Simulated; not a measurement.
# I_N (+1) in a 72-atom cell of GaN (P6_3mc)

Aim: the structure, spin and electronic states of I_N in GaN (P6_3mc) with charge +1. The model is a cell of 72 host atoms with 1 N taken out and 1 I put in.

Calculated with an electronic-structure code; plane-wave PAW DFT, r2SCAN; relaxation and single points of a defect supercell at fixed charge in a uniform background.

## (1) The starting structure

The cell holds 72 atoms: 36 Ga, 35 N and 1 I. Its edges and angles: a = 9.550 Å, b = 9.550 Å, c = 10.368 Å, α = 90.0°, β = 90.0°, γ = 120.0°. It derives from GaN (space group P6_3mc). Nearest the centre at fractional (0.556, 0.444, 0.438): I35 at 0.00 Å, Ga26 at 1.95 Å, Ga58 at 1.95 Å, Ga34 at 1.95 Å, Ga33 at 1.95 Å, N28 at 3.18 Å, N32 at 3.18 Å, N60 at 3.18 Å. The cell carries charge +1.

Structure file:

```xyz
72
Lattice="9.5498 0.0000 0.0000 -4.7749 8.2704 0.0000 0.0000 0.0000 10.3677" Properties=species:S:1:pos:R:3 pbc="T T T"
Ga    1.5916    0.9189    2.5873
Ga    0.0000    1.8379    5.1792
N     1.5916    0.9189    4.5405
N     0.0000    1.8379    1.9486
Ga    1.5916    0.9189    7.7711
Ga    0.0000    1.8379   10.3630
N     1.5916    0.9189    9.7243
N     0.0000    1.8379    7.1324
Ga    0.0000    3.6757    2.5873
Ga   -1.5916    4.5947    5.1792
N     0.0000    3.6757    4.5405
N    -1.5916    4.5947    1.9486
Ga    0.0000    3.6757    7.7711
Ga   -1.5916    4.5947   10.3630
N     0.0000    3.6757    9.7243
N    -1.5916    4.5947    7.1324
Ga   -1.5916    6.4325    2.5873
Ga   -3.1833    7.3515    5.1792
N    -1.5916    6.4325    4.5405
N    -3.1833    7.3515    1.9486
Ga   -1.5916    6.4325    7.7711
Ga   -3.1833    7.3515   10.3630
N    -1.5916    6.4325    9.7243
N    -3.1833    7.3515    7.1324
Ga    4.7749    0.9189    2.5873
Ga    3.1833    1.8379    5.1792
N     4.7749    0.9189    4.5405
N     3.1833    1.8379    1.9486
Ga    4.7749    0.9189    7.7711
Ga    3.1833    1.8379   10.3630
N     4.7749    0.9189    9.7243
N     3.1833    1.8379    7.1324
Ga    3.1833    3.6757    2.5873
Ga    1.5916    4.5947    5.1792
I     3.1833    3.6757    4.5405
N     1.5916    4.5947    1.9486
Ga    3.1833    3.6757    7.7711
Ga    1.5916    4.5947   10.3630
N     3.1833    3.6757    9.7243
N     1.5916    4.5947    7.1324
Ga    1.5916    6.4325    2.5873
Ga    0.0000    7.3515    5.1792
N     1.5916    6.4325    4.5405
N     0.0000    7.3515    1.9486
Ga    1.5916    6.4325    7.7711
Ga    0.0000    7.3515   10.3630
N     1.5916    6.4325    9.7243
N     0.0000    7.3515    7.1324
Ga    7.9582    0.9189    2.5873
Ga    6.3665    1.8379    5.1792
N     7.9582    0.9189    4.5405
N     6.3665    1.8379    1.9486
Ga    7.9582    0.9189    7.7711
Ga    6.3665    1.8379   10.3630
N     7.9582    0.9189    9.7243
N     6.3665    1.8379    7.1324
Ga    6.3665    3.6757    2.5873
Ga    4.7749    4.5947    5.1792
N     6.3665    3.6757    4.5405
N     4.7749    4.5947    1.9486
Ga    6.3665    3.6757    7.7711
Ga    4.7749    4.5947   10.3630
N     6.3665    3.6757    9.7243
N     4.7749    4.5947    7.1324
Ga    4.7749    6.4325    2.5873
Ga    3.1833    7.3515    5.1792
N     4.7749    6.4325    4.5405
N     3.1833    7.3515    1.9486
Ga    4.7749    6.4325    7.7711
Ga    3.1833    7.3515   10.3630
N     4.7749    6.4325    9.7243
N     3.1833    7.3515    7.1324
```

Screening for the image-charge correction: ε∞ = (5.83, 5.83, 6.02), ε0 = (10.10, 10.10, 11.19), computed on the host (DFPT, PBEsol, on the r2SCAN cell), and a cell off the functional's own equilibrium shifts the ionic part.

The cell's shortest repeat is 9.5 Å.

The run is spin-polarised, with the moment locked to 1 μB.

## (2) Relaxation, r2SCAN

Random displacements of about 0.05 Å break the site symmetry at the start, so that the relaxation can reach a distorted minimum if there is one. Forces are taken at one point at (¼, ¼, ¼). The cell holds 1 electron fewer than the neutral one, with a uniform background that keeps it neutral on the whole. The electron count is odd, so at least one spin is unpaired; this run locks the moment at 1 μB.

Contents of qp1_M1.relax/input.yaml:

```yaml
crystal:
  lattice:
    - [9.54981763, 0.0, 0.0]
    - [-4.77490882, 8.27038467, 0.0]
    - [0.0, 0.0, 10.36766323]
  atoms:
    - { symbol: Ga, position: [0.22222222, 0.11111111, 0.24955312] }
    - { symbol: Ga, position: [0.11111111, 0.22222222, 0.49955312] }
    - { symbol: "N", position: [0.22222222, 0.11111111, 0.43794688] }
    - { symbol: "N", position: [0.11111111, 0.22222222, 0.18794688] }
    - { symbol: Ga, position: [0.22222222, 0.11111111, 0.74955312] }
    - { symbol: Ga, position: [0.11111111, 0.22222222, 0.99955312] }
    - { symbol: "N", position: [0.22222222, 0.11111111, 0.93794688] }
    - { symbol: "N", position: [0.11111111, 0.22222222, 0.68794688] }
    - { symbol: Ga, position: [0.22222222, 0.44444444, 0.24955312] }
    - { symbol: Ga, position: [0.11111111, 0.55555556, 0.49955312] }
    - { symbol: "N", position: [0.22222222, 0.44444444, 0.43794688] }
    - { symbol: "N", position: [0.11111111, 0.55555556, 0.18794688] }
    - { symbol: Ga, position: [0.22222222, 0.44444444, 0.74955312] }
    - { symbol: Ga, position: [0.11111111, 0.55555556, 0.99955312] }
    - { symbol: "N", position: [0.22222222, 0.44444444, 0.93794688] }
    - { symbol: "N", position: [0.11111111, 0.55555556, 0.68794688] }
    - { symbol: Ga, position: [0.22222222, 0.77777778, 0.24955312] }
    - { symbol: Ga, position: [0.11111111, 0.88888889, 0.49955312] }
    - { symbol: "N", position: [0.22222222, 0.77777778, 0.43794688] }
    - { symbol: "N", position: [0.11111111, 0.88888889, 0.18794688] }
    - { symbol: Ga, position: [0.22222222, 0.77777778, 0.74955312] }
    - { symbol: Ga, position: [0.11111111, 0.88888889, 0.99955312] }
    - { symbol: "N", position: [0.22222222, 0.77777778, 0.93794688] }
    - { symbol: "N", position: [0.11111111, 0.88888889, 0.68794688] }
    - { symbol: Ga, position: [0.55555556, 0.11111111, 0.24955312] }
    - { symbol: Ga, position: [0.44444444, 0.22222222, 0.49955312] }
    - { symbol: "N", position: [0.55555556, 0.11111111, 0.43794688] }
    - { symbol: "N", position: [0.44444444, 0.22222222, 0.18794688] }
    - { symbol: Ga, position: [0.55555556, 0.11111111, 0.74955312] }
    - { symbol: Ga, position: [0.44444444, 0.22222222, 0.99955312] }
    - { symbol: "N", position: [0.55555556, 0.11111111, 0.93794688] }
    - { symbol: "N", position: [0.44444444, 0.22222222, 0.68794688] }
    - { symbol: Ga, position: [0.55555556, 0.44444444, 0.24955312] }
    - { symbol: Ga, position: [0.44444444, 0.55555556, 0.49955312] }
    - { symbol: I, position: [0.55555556, 0.44444444, 0.43794688] }
    - { symbol: "N", position: [0.44444444, 0.55555556, 0.18794688] }
    - { symbol: Ga, position: [0.55555556, 0.44444444, 0.74955312] }
    - { symbol: Ga, position: [0.44444444, 0.55555556, 0.99955312] }
    - { symbol: "N", position: [0.55555556, 0.44444444, 0.93794688] }
    - { symbol: "N", position: [0.44444444, 0.55555556, 0.68794688] }
    - { symbol: Ga, position: [0.55555556, 0.77777778, 0.24955312] }
    - { symbol: Ga, position: [0.44444444, 0.88888889, 0.49955312] }
    - { symbol: "N", position: [0.55555556, 0.77777778, 0.43794688] }
    - { symbol: "N", position: [0.44444444, 0.88888889, 0.18794688] }
    - { symbol: Ga, position: [0.55555556, 0.77777778, 0.74955312] }
    - { symbol: Ga, position: [0.44444444, 0.88888889, 0.99955312] }
    - { symbol: "N", position: [0.55555556, 0.77777778, 0.93794688] }
    - { symbol: "N", position: [0.44444444, 0.88888889, 0.68794688] }
    - { symbol: Ga, position: [0.88888889, 0.11111111, 0.24955312] }
    - { symbol: Ga, position: [0.77777778, 0.22222222, 0.49955312] }
    - { symbol: "N", position: [0.88888889, 0.11111111, 0.43794688] }
    - { symbol: "N", position: [0.77777778, 0.22222222, 0.18794688] }
    - { symbol: Ga, position: [0.88888889, 0.11111111, 0.74955312] }
    - { symbol: Ga, position: [0.77777778, 0.22222222, 0.99955312] }
    - { symbol: "N", position: [0.88888889, 0.11111111, 0.93794688] }
    - { symbol: "N", position: [0.77777778, 0.22222222, 0.68794688] }
    - { symbol: Ga, position: [0.88888889, 0.44444444, 0.24955312] }
    - { symbol: Ga, position: [0.77777778, 0.55555556, 0.49955312] }
    - { symbol: "N", position: [0.88888889, 0.44444444, 0.43794688] }
    - { symbol: "N", position: [0.77777778, 0.55555556, 0.18794688] }
    - { symbol: Ga, position: [0.88888889, 0.44444444, 0.74955312] }
    - { symbol: Ga, position: [0.77777778, 0.55555556, 0.99955312] }
    - { symbol: "N", position: [0.88888889, 0.44444444, 0.93794688] }
    - { symbol: "N", position: [0.77777778, 0.55555556, 0.68794688] }
    - { symbol: Ga, position: [0.88888889, 0.77777778, 0.24955312] }
    - { symbol: Ga, position: [0.77777778, 0.88888889, 0.49955312] }
    - { symbol: "N", position: [0.88888889, 0.77777778, 0.43794688] }
    - { symbol: "N", position: [0.77777778, 0.88888889, 0.18794688] }
    - { symbol: Ga, position: [0.88888889, 0.77777778, 0.74955312] }
    - { symbol: Ga, position: [0.77777778, 0.88888889, 0.99955312] }
    - { symbol: "N", position: [0.88888889, 0.77777778, 0.93794688] }
    - { symbol: "N", position: [0.77777778, 0.88888889, 0.68794688] }
  host:
    repeats: [3, 3, 2]
    atoms:
      - { symbol: Ga, position: [0.66666667, 0.33333333, 0.49910624] }
      - { symbol: Ga, position: [0.33333333, 0.66666667, 0.99910624] }
      - { symbol: "N", position: [0.66666667, 0.33333333, 0.87589376] }
      - { symbol: "N", position: [0.33333333, 0.66666667, 0.37589376] }
total_charge: 1
basis:
  ecutwfc: 500
  xc_grid: 2
hamiltonian:
  xc: r2scan
  pseudopotentials: { kind: paw, paw: { folder: soft_1 } }
kpoints:
  mp_grid: { grid: [1, 1, 1], shift: [0.25, 0.25, 0.25] }
magnetization:
  spin_polarized: true
  initial_magnetization: 1
  spin_locking: { lock_magnetization: hard }
scf:
  occupations: { method: fixed }
  max_iter: 60
output:
  forces: true
  charged_corrections:
    epsilon: [5.83, 5.83, 6.02]
    static_epsilon: [10.1, 10.1, 11.19]
    defect_position: [0.555556, 0.444444, 0.437947]
relax:
  f_tol: 0.02
  max_steps: 80
  random_displacement: { amplitude: 0.05, seed: 5102 }
checkpoint:
  write: "../qp1_M1.relax.run"
  compress: false
  write_wavefunctions: true
  write_every: 100000
```

Run with:

```bash
> dft run input.yaml --threads 4 --pin off --max-ram 15073MiB --backend cpu --events-out ev --progress --plain --runs-dir out
```

Numbers of over 12 decimals in the logs are rounded to 6 here.

The log of the run:

```text
[... repeated set-up lines and file paths are left out, and long positions are rounded to six places ...]
Warning: This run holds its total moment fixed (magnetization.spin_locking.lock_magnetization: hard) and mixes its density by anderson or broyden (scf.mixing.algorithm, typed or taken by auto). [...]
Engine: dft, aarch64-unknown-linux-gnu
Pseudopotentials: kind: paw
Pseudopotential: Ga, paw, valence charge 13, recommended cutoff 500 eV (meta_gga), soft_1/Ga.paw
Pseudopotential: N, paw, valence charge 5, recommended cutoff 500 eV (meta_gga), soft_1/N.paw
Pseudopotential: I, paw, valence charge 17, recommended cutoff 500 eV (meta_gga), soft_1/I.paw
Functional definition: r2SCAN
  parameter k0 = 0.174
  parameter k1 = 0.065
  parameter a1 = 4.9479
  exchange = r2scan_x(k0 = k0, k1 = k1, a1 = a1)
  correlation = r2scan_c
Crystal: 72 atoms, lattice volume = 818.845 Å³
Basis set: ecut = 500 eV, 20899 PW (Γ), exchange–correlation on 144×144×160 points (8 copies of the dense FFT grid, shifted against one another)
Bands: 402, of which v1, the nominal top of the filled ones, is band 330 counted from 1 (329 counted from 0)
Symmetry: 1 space group operations
k-points: 1
Non-local potential: Ga, projectors of the file, l = 0: 2, l = 1: 2, l = 2: 3, l = 3: 1
Non-local potential: N, projectors of the file, l = 0: 2, l = 1: 2, l = 2: 1
Non-local potential: I, projectors of the file, l = 0: 2, l = 1: 2, l = 2: 2, l = 3: 1
PAW form: soft (Blöchl's): semilocal exchange-correlation on the pseudo side does not see the compensation charge
PAW frozen core: Ga, regenerated for the run's functional (the file was generated under x = pbe(κ = 0.804, μ = 0.219515), c = pbe(β = 0.066725))
PAW frozen core: N, regenerated for the run's functional (the file was generated under x = pbe(κ = 0.804, μ = 0.219515), c = pbe(β = 0.066725))
PAW frozen core: I, regenerated for the run's functional (the file was generated under x = pbe(κ = 0.804, μ = 0.219515), c = pbe(β = 0.066725))
PAW one-centre angular grid: Ga, 590 points (default); XC on 160 Gauss nodes
PAW one-centre angular grid: N, 302 points (default); XC on 160 Gauss nodes
PAW one-centre angular grid: I, 590 points (default); XC on 160 Gauss nodes
Initial density: superposition of atomic densities (chi_scale 0.1, normalization cell, long waves kept (reshape's long-wave potential 0.12 eV rms))
Starting moments: Σ|m| = 1 μB on 72 of 72 sites
Initial wavefunctions: pseudopotential atomic-orbital guess
Functional: x = r2scan, c = r2scan; τ floored in thin density (d = 2e-4 eV/Å³)
SCF iter   1: F=—  HF=-157499.825298 eV  |F-HF|=—  |Δ(HF+E_count)|=         —  Δρ=6.04e-2 (↑5.87e-2 ↓6.04e-2)  dr2=9.69e1  dr2_τ=2.55e0  dr2_m=2.07e-2  M=1.000 μB ∫|m|=1.036 μB  β_m=1.20  ethr=3.10e-3  ⟨swp⟩=6.0  Hψ=2790  notcnv=0  defer=130
preconditioner: auto → Resta (q_TF=auto, 2.631 Å⁻¹)  ε∞=4.3  [insulator: Δε(μ)=0.738 eV  Ē_g=18.086 eV  n_scr=236 (ndim 8)  ℏωp=33.1 eV  f_vac=0.000  ε∞_Penn≈4.3]
spin=Collinear: Resta preconditioning applied to the charge; magnetization (m = ρ↑ − ρ↓) channel mixes plain (no charge-response kernel on spin).
SCF iter   2: F=—  HF=-157483.445828 eV  |F-HF|=—  |Δ(HF+E_count)|=    1.64e1  Δρ=3.76e-2 (↑3.76e-2 ↓3.72e-2)  dr2=3.41e1  dr2_τ=1.37e-1  dr2_m=5.58e-4  M=1.000 μB ∫|m|=1.104 μB  β_m=1.20  ethr=3.10e-3  ⟨swp⟩=3.0  Hψ=1315  notcnv=0  defer=137  κ⁻¹=1.0e0(r=1)
SCF iter   3: F=—  HF=-157480.228343 eV  |F-HF|=—  |Δ(HF+E_count)|=    3.22e0  Δρ=1.75e-2 (↑1.75e-2 ↓1.70e-2)  dr2=5.32e0  dr2_τ=3.29e-2  dr2_m=2.34e-2  M=1.000 μB ∫|m|=1.154 μB  β_m=1.20  ethr=3.10e-3  ⟨swp⟩=4.0  Hψ=1199  notcnv=0  defer=136  κ⁻¹=7.8e-2(r=2)
SCF iter   4: F=—  HF=-157480.173171 eV  |F-HF|=—  |Δ(HF+E_count)|=   5.52e-2  Δρ=1.08e-2 (↑1.08e-2 ↓1.07e-2)  dr2=2.32e0  dr2_τ=1.70e-2  dr2_m=2.34e-3  M=1.000 μB ∫|m|=1.173 μB  β_m=1.20  ethr=8.08e-4  ⟨swp⟩=3.0  Hψ=1542  notcnv=0  defer=140  κ⁻¹=1.0e-2(r=3)
SCF iter   5: F=—  HF=-157479.957912 eV  |F-HF|=—  |Δ(HF+E_count)|=   2.15e-1  Δρ=2.52e-3 (↑2.38e-3 ↓2.52e-3)  dr2=1.20e-1  dr2_τ=1.25e-3  dr2_m=9.63e-3  M=1.000 μB ∫|m|=1.235 μB  β_m=1.20  ethr=3.51e-4  ⟨swp⟩=4.0  Hψ=1337  notcnv=0  defer=141  κ⁻¹=1.3e-3(r=4)
SCF iter   6: F=—  HF=-157480.034470 eV  |F-HF|=—  |Δ(HF+E_count)|=   7.66e-2  Δρ=1.98e-3 (↑1.98e-3 ↓1.96e-3)  dr2=6.13e-2  dr2_τ=3.67e-4  dr2_m=8.03e-4  M=1.000 μB ∫|m|=1.139 μB  β_m=1.20  ethr=1.82e-5  ⟨swp⟩=4.0  Hψ=1559  notcnv=0  defer=141  κ⁻¹=5.1e-4(r=5)
SCF iter   7: F=—  HF=-157480.064593 eV  |F-HF|=—  |Δ(HF+E_count)|=   3.01e-2  Δρ=1.21e-3 (↑1.21e-3 ↓1.20e-3)  dr2=2.37e-2  dr2_τ=1.25e-4  dr2_m=2.66e-4  M=1.000 μB ∫|m|=1.124 μB  β_m=1.20  ethr=9.30e-6  ⟨swp⟩=4.0  Hψ=1445  notcnv=0  defer=141  κ⁻¹=1.8e-4(r=6)
SCF iter   8: F=—  HF=-157480.076533 eV  |F-HF|=—  |Δ(HF+E_count)|=   1.19e-2  Δρ=4.31e-4 (↑4.31e-4 ↓4.10e-4)  dr2=3.57e-3  dr2_τ=2.40e-5  dr2_m=1.78e-4  M=1.000 μB ∫|m|=1.123 μB  β_m=1.20  ethr=3.60e-6  ⟨swp⟩=3.0  Hψ=1328  notcnv=0  defer=141  κ⁻¹=4.8e-5(r=7)
SCF iter   9: F=—  HF=-157480.077642 eV  |F-HF|=—  |Δ(HF+E_count)|=   1.11e-3  Δρ=1.80e-4 (↑1.80e-4 ↓1.66e-4)  dr2=8.73e-4  dr2_τ=4.83e-6  dr2_m=2.23e-5  M=1.000 μB ∫|m|=1.124 μB  β_m=1.20  ethr=5.42e-7  ⟨swp⟩=2.5  Hψ=1396  notcnv=0  defer=141  κ⁻¹=1.5e-5(r=8)
[...]
relax step  13: F+E_penalty+E_count = -157498.69468718 eV  Δ(F+E_penalty+E_count) = -1.171e-4 eV  max|allowed force component| = 1.192e-2 eV/Å  Δτ_max = 0.0033 Å  (7 SCF iters, accepted)
NSCF: frozen V_eff on 1 k-points
the band table was solved once a step of the walk had ended and its energy, with any forces and stress, was formed, with the checks that follow a solve (3021 applications of the Hamiltonian). They found nothing against the state; [...]
iter 1 solved again at ethr=1.43e-12 eV; its pass at ethr=3.10e-3 eV (dr2=9.43e-9 eV) is discarded
SCF iter   1: F=—  HF=-157498.694687 eV  |F-HF|=—  |Δ(HF+E_count)|=         —  Δρ=5.74e-7 (↑5.74e-7 ↓5.73e-7)  dr2=9.43e-9  dr2_τ=3.97e-11  dr2_m=2.33e-10  M=1.000 μB ∫|m|=1.169 μB  β_m=1.20  ethr=1.43e-12  ⟨swp⟩=2.0  Hψ=2878  notcnv=0
SCF iter   2: F=-157498.694687 eV  HF=-157498.694687 eV  |F-HF|=8.35e-9  |Δ(HF+E_count)|=   8.56e-9  Δρ=4.03e-7 (↑4.03e-7 ↓3.98e-7)  dr2=5.03e-9  dr2_τ=1.81e-11  dr2_m=1.05e-11  M=1.000 μB ∫|m|=1.169 μB  ethr=1.43e-12  ⟨swp⟩=2.5  Hψ=1472  notcnv=0
SCF 14 converged in 2 iterations: F = -157498.694687 eV  dr2 = 5.03e-9
NSCF: frozen V_eff on 1 k-points
the band table was solved once a step of the walk had ended and its energy, with any forces and stress, was formed, with the checks that follow a solve (2290 applications of the Hamiltonian). They found nothing against the state; [...]
SCF converged after 2 iterations
Stability not checked: this state was not tested for a lower state beside it, because the mixer in use, unlike msr1, does not test its closes by its own steps (another_mixer; see scf.mixing.algorithm and scf.lower_state_search)
Magnetization: 1.0000 μB (330.0000 up, 329.0000 down)
Absolute magnetization: 1.1700 μB (∫|ρ↑−ρ↓|, with the PAW one-centre terms)
Spin contamination: 0.0039 ħ² per cell (⟨S²⟩ above its minimum at these occupations)
Per-site moments (μB) at R_I (Å): [(-4.093243382434929e-5, 0.797901), (0.00199012, 0.788876), (0.00533683, 0.782446), [... 69 left out ...]
Free energy (F): -157498.694687 eV
Harris-Foulkes:  -157498.694687 eV  (|F-HF|=8.35e-9)
Internal energy: -157498.694687 eV  (E = F + TS)
E sigma→0 (E₀):  -157498.694687 eV
Fermi energy:    12.726142 (↑ 12.726142, ↓ 9.637339) eV
--- Per-component energies (eV) ---
  E_band       = -638.993010
  E_kinetic    = 8707.809532
  E_local      = -51929.093735  (includes V_loc(G=0)·N_el)
  E_nonlocal   = -1828.469544
  E_hartree    = 32902.001175
  E_xc         = -4218.314533
  E_vxc        = -5083.165336  (∫ρ·V_xc dr)
  E_paw        = -81761.833925  (= ΣΔE_a)
  E_vpaw       = -16586.592255  (= ΣTr[D̂ρ^β])
  E_aug_tail   = 0.000295  (compensation charges beyond the density's cutoff)
  E_vtau       = 276.515750  (kinetic-family band-sum trace: ∫τ·v_τ [+ j·A + Jᵃ·Aᵃ] dr)
  E_ewald      = -59346.321923
  E_core_change = -24.472030  (= ΣΔE_core)
  E_smearing   = -0.000000  (= −TS)
  E_closure    = -0.000000  (closes the sum)
  E_deformation_potential = 18.521780  (in the stress; not in F)
  Σ components = -157498.694687   (vs F -157498.694687, Δ=0.00e0)
--- Forces (eV/Å), atoms counted from 1 ---
  atom   1  Ga    -0.00172070    -0.00055401    -0.00018624
  atom   2  Ga    -0.00058533     0.00014850     0.00101664
  [... 23 atoms left out ...]
  atom  26  Ga    -0.00288358    -0.00430013    -0.00031746
  [... 1 atom left out ...]
  atom  28  N     -0.00042790     0.00230277    -0.00182567
  [... 3 atoms left out ...]
  atom  32  N     -0.00055068    -0.00056693    -0.00134534
  atom  33  Ga    -0.00214756    -0.00066456     0.01193082
  atom  34  Ga    -0.00446013     0.00130171    -0.00006723
  atom  35  I     -0.00453834     0.00001259    -0.00522992
  atom  36  N      0.00207889    -0.00156247    -0.00162848
  [... 21 atoms left out ...]
  atom  58  Ga     0.00388121     0.00358445     0.00185222
  [... 1 atom left out ...]
  atom  60  N     -0.00161396    -0.00078887    -0.00268188
  [... 3 atoms left out ...]
  atom  64  N     -0.00059116     0.00008842    -0.00111160
  [... 8 atoms left out ...]
  max |Σ_I F_I| component: 1.84e-3 eV/Å
--- Charged-cell corrections in eV (Makov–Payne, q = +1.000 e, ε = [10.100, 10.100, 11.190]) ---
  F (periodic)     = -157498.694687  (uncorrected; the corrections below are reported, never added to it)
  E_corr1          = +0.209877  (monopole, q²α_M/2ε̄L, of the cell on which ε is isotropic)
  F Makov-Payne    = -157498.484810  (F + E_corr1; no measured alignment; for a localised charge, not one spread in a band: unchecked)
  no potential alignment in this run, which stands beside a crystal: run the host's input off dft write-host-input, and read the two finished runs by dft place-levels (neither reads a slab, a wire or a sheet, whose cell leaves a vacuum)
--- Band table (eV) ---
  k-point 0 ↑: bands = ["-36.3609", "-36.3533", "-36.3212", "-36.3203", [... 394 left out ...] "19.0523", "19.1613", "19.2322", "19.3563"]
  k-point 0 ↓: bands = ["-36.3612", "-36.3537", "-36.3220", "-36.3211", [... 394 left out ...] "19.0711", "19.1802", "19.2551", "19.3768"]
--- Relaxed structure (13 steps of the walk, 12 accepted, 0 SCFs on fresh bases) ---
  F+E_penalty+E_count = -157498.69468718 eV   max|allowed force component| = 1.192e-2 eV/Å
  atoms:
    - { symbol: Ga, position: [0.222164, 0.110868, 0.247696] }
    - { symbol: Ga, position: [0.109984, 0.222338, 0.499760] }
    [... 23 atoms left out ...]
    - { symbol: Ga, position: [0.420009, 0.171721, 0.516891] }
    [... 1 atom left out ...]
    - { symbol: N, position: [0.441335, 0.215091, 0.179895] }
    [... 3 atoms left out ...]
    - { symbol: N, position: [0.442684, 0.217309, 0.696484] }
    - { symbol: Ga, position: [0.556357, 0.444465, 0.188072] }
    - { symbol: Ga, position: [0.402289, 0.598283, 0.525735] }
    - { symbol: I, position: [0.548227, 0.452658, 0.433399] }
    - { symbol: N, position: [0.441739, 0.559060, 0.176684] }
    [... 21 atoms left out ...]
    - { symbol: Ga, position: [0.829115, 0.580780, 0.516863] }
    [... 1 atom left out ...]
    - { symbol: N, position: [0.785682, 0.559417, 0.179965] }
    [... 3 atoms left out ...]
    - { symbol: N, position: [0.783391, 0.558073, 0.696426] }
    [... 8 atoms left out ...]
```

Run time: 17 min. Hardware: 4 threads of Arm Neoverse V1, shared host; peak memory 5 GiB.

(Part 1 of 2 ends here.)

[Logs are printed without paths, hosts, clocks, repeated set-up lines and the standing remarks that a program may print on its own settings, such as how far it seeks lower states.]

[Hosts, paths, dates, database ids (printed as entryN), source tags and the programs' standing remarks are cut or masked in the printed files.]

[A defect's name tells the site on which it was built; relaxed atoms can leave that site.]

[For some hosts the program warned that the k-mesh of the response run may be too coarse for force constants and the static dielectric constant; such warnings are not shown here.]
